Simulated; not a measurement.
# AlN (F-43m): V_Al, q = +1, part 2 of 2

How does the lattice of AlN (F-43m) respond to V_Al at charge +1, and which states lie at the filling edge? The model is a cell of 54 host atoms with 1 Al taken out.

Plane-wave PAW DFT, r2SCAN; relaxation and single points of a defect supercell at fixed charge in a uniform background.

So far: The structure; Relaxation, r2SCAN.

## (3) Levels and charges at this geometry

Level of this step: plane-wave PAW DFT, r2SCAN; single point of a charged defect supercell on the structure relaxed with r2SCAN; PAW set soft_1.

Defect states can disperse in a cell of this size, so the energy is taken again at a 2×2×2 shifted mesh, on the relaxed structure. This run also reports how far each state near the gap is spread, and the spin density at the nuclei.

The sampling is now a 2×2×2 shifted mesh.

Input file qp1_M2.point/input.yaml:

```yaml
crystal:
  checkpoint: "../qp1_M2.relax.run"
  host: checkpoint
total_charge: 1
basis:
  ecutwfc: 500
  xc_grid: 2
hamiltonian:
  xc: r2scan
  pseudopotentials: { kind: paw, paw: { folder: soft_1 } }
kpoints:
  mp_grid: { grid: [2, 2, 2], shift: [0.5, 0.5, 0.5] }
magnetization:
  spin_polarized: true
  initial_magnetization: 2
  spin_locking: { lock_magnetization: hard }
scf:
  occupations: { method: fermi_dirac, width: 0.01 }
  max_iter: 80
output:
  forces: true
  eigenvalues: true
  charged_corrections:
    epsilon: 4.64
    static_epsilon: 8.51
    defect_position: [0.333333, 0.666667, 0.666667]
  eigenstates: { localisation: true }
  populations: true
  efg: {}
checkpoint:
  read: "../qp1_M2.relax.run"
  write: "../qp1_M2.point.run"
  compress: false
  write_wavefunctions: false
  write_every: 100000
```

Started as:

```console
$ dft run input.yaml --threads 8 --pin off --max-ram 15073MiB --backend cpu --events-out ev --progress --plain --runs-dir out
```

Numbers of over 12 decimals in the logs are rounded to 6 here.

Log:

```text
[...]
crystal.checkpoint: the structure is that of <dir>, a `relax` run, at its step 7: its result, under r2scan at a charge of 1 e; 53 atoms read, 0 with a starting moment; crystal.structure_sha256 for this input is
[...]
Crystal: 53 atoms, lattice volume = 588.824 Å³
Basis set: ecut = 500 eV, 15065 PW (Γ), exchange–correlation on 144×144×144 points (8 copies of the dense FFT grid, shifted against one another)
Bands: 160, of which v1, the nominal top of the filled ones, is band 106 counted from 1 (105 counted from 0)
Symmetry: 1 space group operations
[...]
k-points: 4 of 8 (time reversal used)
[...]
Stability of the state it starts from, as read at its close in the collinear treatment: not read, because the mixer in use, unlike msr1, does not test its closes by its own steps (another_mixer); its run was given moments
Starting moments: Σ|m| = 2 μB on 53 of 53 sites; this step starts from the density that it was given
[...]
SCF iter  10: F=-24524.329074 eV  HF=-24524.329074 eV  |F-HF|=1.82e-8  |Δ(HF+E_count)|=   8.80e-8  Δρ=1.96e-6 (↑1.96e-6 ↓1.83e-6)  dr2=9.60e-8  dr2_τ=6.04e-10  dr2_m=7.48e-10  M=2.000 μB ∫|m|=4.017 μB  ethr=4.72e-11  ⟨swp⟩=13.2  Hψ=6863  notcnv=0
SCF 1 converged in 10 iterations: F = -24524.329074 eV  dr2 = 9.60e-8
[...]
this state was not tested for a lower state beside it, because the mixer in use, unlike msr1, does not test its closes by its own steps (another_mixer; see scf.mixing.algorithm and scf.lower_state_search)
SCF converged after 10 iterations
Magnetization: 2.0000 μB (107.0000 up, 105.0000 down)
Absolute magnetization: 4.0234 μB (∫|ρ↑−ρ↓|, with the PAW one-centre terms)
[...]
Per-site moments (μB) at R_I (Å): [(1.715017991567525e-5, 0.790798), (0.000596631, 0.788752), (1.7222468123512856e-5, 0.790861), [... 50 left out ...]
Free energy (F): -24524.329074 eV
[...]
Internal energy: -24524.329074 eV  (E = F + TS)
E sigma→0 (E₀):  -24524.329074 eV
Fermi energy:    6.336133 (↑ 6.634214, ↓ 6.331718) eV
[...]
--- Forces (eV/Å), atoms counted from 1 ---
  atom   1  Al     0.04059992     0.03363045     0.04076075
  atom   2  N     -0.03477018    -0.04396080    -0.04872194
  [... 2 atoms left out ...]
  atom   5  Al     0.11369896    -0.04301992    -0.04138412
  [... 12 atoms left out ...]
  atom  18  N     -0.05182232     0.01931623     0.01632537
  [... 2 atoms left out ...]
  atom  21  Al    -0.03899434    -0.04175830     0.11408523
  [... 1 atom left out ...]
  atom  23  Al     0.05625498     0.03751314     0.05754754
  [... 6 atoms left out ...]
  atom  30  N      0.03009411    -0.06941462     0.03127562
  [... 2 atoms left out ...]
  atom  33  Al     0.00473567     0.02181311     0.00030764
  atom  34  N      0.01492563     0.01932362    -0.05020517
  atom  35  N     -0.06952268    -0.07215587    -0.06741765
  [... 14 atoms left out ...]
  atom  50  Al    -0.00357646     0.03866401     0.05809059
  [... 1 atom left out ...]
  atom  52  Al     0.01480883     0.05334612     0.03322065
  [... 1 atom left out ...]
  max |Σ_I F_I| component: 1.25e-2 eV/Å
--- PAW observables at the nuclei: V_zz in 10²¹ V/m², potentials from the cell's mean, atoms counted from 1 ---
  [... 8 lines on atoms farther from the defect left out ...]
  atom   5  Al V_zz =    +1.131744   η = 0.4400   by run symmetry: allowed
            electrostatic potential = -1229.746192 V   contact ρ = 10108.114484 e/Å³   contact ρ_s (e/Å³): all electrons -0.214573, valence -0.204619
  [... 24 lines on atoms farther from the defect left out ...]
  atom  18  N  V_zz =   +10.246919   η = 0.0028   by run symmetry: allowed
[...]
atom  21  Al V_zz =    +1.127933   η = 0.4433   by run symmetry: allowed
[...]
atom  23  Al V_zz =    +1.169583   η = 0.3755   by run symmetry: allowed
[...]
atom  30  N  V_zz =   +10.996941   η = 0.0010   by run symmetry: allowed
[...]
atom  33  Al V_zz =    +1.038054   η = 0.4745   by run symmetry: allowed
[...]
atom  34  N  V_zz =   +10.247376   η = 0.0028   by run symmetry: allowed
[...]
atom  35  N  V_zz =   +10.241066   η = 0.0022   by run symmetry: allowed
[...]
atom  50  Al V_zz =    +0.973189   η = 0.6046   by run symmetry: allowed
[...]
atom  52  Al V_zz =    +1.070612   η = 0.4586   by run symmetry: allowed
[...]
--- Charged-cell corrections in eV (Makov–Payne, q = +1.000 e, ε = 4.640 of the electrons, 8.510 with the ions) ---
[...]
E_corr1          = +0.534706  (monopole, q²α_M/2εL)
  F Makov-Payne    = n/a  (the rows are of the electrons' constant alone; dft place-levels tells what screens the charge)
[...]
--- Band table (eV; the first three rows and the last of 8) ---
[...]
[... further k-points left out ...]
--- Löwdin populations: 53 sites ---
  site symbol       q [e]    m [muB]
     0     Al      1.8881     0.0001
     1      N      6.0221     0.0008
  [... 2 atoms left out ...]
     4     Al      1.8850    -0.0229
  [... 12 atoms left out ...]
    17      N      5.7057     0.8864
  [... 2 atoms left out ...]
    20     Al      1.8850    -0.0229
  [... 1 atom left out ...]
    22     Al      1.8841    -0.0226
  [... 6 atoms left out ...]
    29      N      5.7012    -0.8361
  [... 2 atoms left out ...]
    32     Al      1.8820    -0.0175
    33      N      5.7056     0.8865
    34      N      5.7068     0.8852
  [... 14 atoms left out ...]
    49     Al      1.8828    -0.0175
  [... 1 atom left out ...]
    51     Al      1.8822    -0.0175
  [... 1 atom left out ...]
  spilling = 0.007761 (of n_electrons = 212.000000)
```

The job ended after 68 s (8 threads of AMD EPYC 7R43, shared host; peak memory 4.5 GiB; 8.2 min of CPU time).

The column dr2 measures how far the density is from self-consistency, as an energy; F and HF (Harris–Foulkes) agree once it is small.

Under r2SCAN at a 2×2×2 shifted mesh the largest force component on this structure is 0.11 eV/Å, so it isn't at rest in these settings.

States next to the filling edge at the first k-point, on the run's own zero (eigenstates.tsv). The participation number counts the atoms that a state is spread over, of 53; bands count from 0.

```csv
spin,band,energy (eV),occupation,participation,largest share on,share
down,99,5.495,1.00,25.7,N10,0.08
down,100,5.568,1.00,23.9,N20,0.10
down,101,5.620,1.00,29.7,N24,0.07
down,102,5.635,1.00,26.7,N53,0.07
down,103,5.796,1.00,28.2,N39,0.06
down,104,5.806,1.00,28.5,N43,0.07
down,105,6.984,0.00,6.9,N35,0.21
down,106,7.866,0.00,3.6,N35,0.49
down,107,8.092,0.00,3.6,N18,0.37
down,108,10.933,0.00,48.7,N10,0.04
down,109,11.132,0.00,47.9,Al3,0.03
up,101,5.495,1.00,26.5,N12,0.08
up,102,5.516,1.00,28.3,N41,0.06
up,103,5.567,1.00,30.1,N24,0.08
up,104,5.610,1.00,27.9,N41,0.07
up,105,5.775,1.00,25.4,N43,0.08
up,106,5.815,1.00,29.6,N2,0.06
up,107,7.622,0.00,2.1,N30,0.68
up,108,10.899,0.00,49.8,N10,0.04
up,109,11.049,0.00,48.2,Al7,0.03
up,110,11.133,0.00,46.0,Al9,0.04
up,111,11.145,0.00,46.0,Al9,0.04
```

Under r2SCAN at the first k-point of a 2×2×2 shifted mesh, the highest filled state is spin up, spread over 30 of 53 atoms, and the lowest empty one, 1.17 eV above it, is spin down, spread over 7 of 53 atoms.

Valence electrons by atom (Löwdin), nearest atoms first, with the excess over far atoms of the same element, which can also hold differences between inequivalent host sites (the log counts sites from 0):

| atom | distance from the centre (Å) | electrons | excess |
| --- | --- | --- | --- |
| N34 | 2.22 | 5.706 | -0.310 |
| N18 | 2.22 | 5.706 | -0.310 |
| N35 | 2.23 | 5.707 | -0.309 |
| N30 | 2.24 | 5.701 | -0.315 |
| Al21 | 3.17 | 1.885 | -0.004 |
| Al5 | 3.17 | 1.885 | -0.004 |
| Al50 | 3.17 | 1.883 | -0.006 |
| Al23 | 3.17 | 1.884 | -0.005 |

The largest moments in the atoms' spheres: N34 0.59, N18 0.59, N35 0.59, N30 -0.55, N53 0.06, N32 0.06 μB.

Isotropic hyperfine couplings from the contact spin densities (Fermi contact term with core polarisation, no dipolar part), the largest:

```csv
atom,isotope,distance from the centre (Å),contact spin density (e/Å³),A (MHz)
N34,14N,2.22,0.794,19.0
N18,14N,2.22,0.794,19.0
N35,14N,2.23,0.790,18.9
Al21,27Al,3.17,-0.215,-18.5
Al5,27Al,3.17,-0.215,-18.5
Al23,27Al,3.17,-0.212,-18.3
Al46,27Al,3.18,0.205,17.7
Al25,27Al,3.18,0.205,17.7
Al29,27Al,3.18,0.203,17.5
N30,14N,2.24,-0.664,-15.9
```

From the caveats of place-levels on the r2SCAN run of this state at a 2×2×2 shifted mesh, each cut to its opening words:

- charge +1 (2 μB): flagged: stability check not made

## (4) What came out

```yaml
charge: +1
total_moment: 2.00 μB, locked in the input
energy_gained_in_the_first_finished_relaxation_of_this_state_as_set_up: 3.38 eV, from the randomly displaced start
largest_displacement_from_the_ideal_sites: 0.31 Å
atoms_nearest_to_the_centre: N 2.22, N 2.22, N 2.23, N 2.24, Al 3.17, Al 3.17, Al 3.17, Al 3.17, Al 3.18, Al 3.18, Al 3.18, Al 3.18, Al 3.18, Al 3.18 Å
correction_by_place_levels_image_charge_and_alignment_r2scan: -0.08 eV
highest_filled_state_at_the_first_k_point: spin up, spread over 30 of 53 atoms
lowest_empty_state_at_the_first_k_point: 1.17 eV above it, spin down, spread over 7 of 53 atoms
largest_moment_in_an_atom_s_sphere: 0.59 μB on N34; 3 others come within a tenth of that
largest_contact_hyperfine_coupling: 19.0 MHz (14N, N34)
```

What this shows: At charge +1 the cell relaxes by 3.38 eV from its start (a figure that depends in part on that start) in its first finished relaxation; after the last one (r2SCAN) atoms stand up to 0.31 Å from the ideal sites; at the first k-point the highest filled state is spread over 30 of 53 atoms and the lowest empty one lies 1.17 eV above it. place-levels (r2SCAN) holds charge +1 at 2 μB (lowest) and 0 μB (1.20 eV over the lowest), and puts (+1/0) at 0.59 eV above the valence top, with a gap of 3.88 eV. The energy fell by 3.382 eV from the randomly displaced start; against the sites as typed, N30 ends farthest off, by 0.31 Å, once the mean shift is taken out. Against a neutral run at the same places, place-levels reads the difference in charge as narrow (1.06 Å where it is widest against the cell, wide from 1.33 Å); the carrier so read can be that of either run. What this leaves open: r2SCAN makes the gap too small and tends to spread out bound carriers; force components of up to 0.11 eV/Å remain in a run at the final settings.

[Logs are printed without paths, hosts, clocks, repeated set-up lines and the standing remarks that a program may print on its own settings, such as how far it seeks lower states.]

[Hosts, paths, dates, database ids (printed as entryN), source tags and the programs' standing remarks are cut or masked in the printed files.]

[A defect's name tells the site on which it was built; relaxed atoms can leave that site.]

[For some hosts the program warned that the k-mesh of the response run may be too coarse for force constants and the static dielectric constant; such warnings are not shown here.]
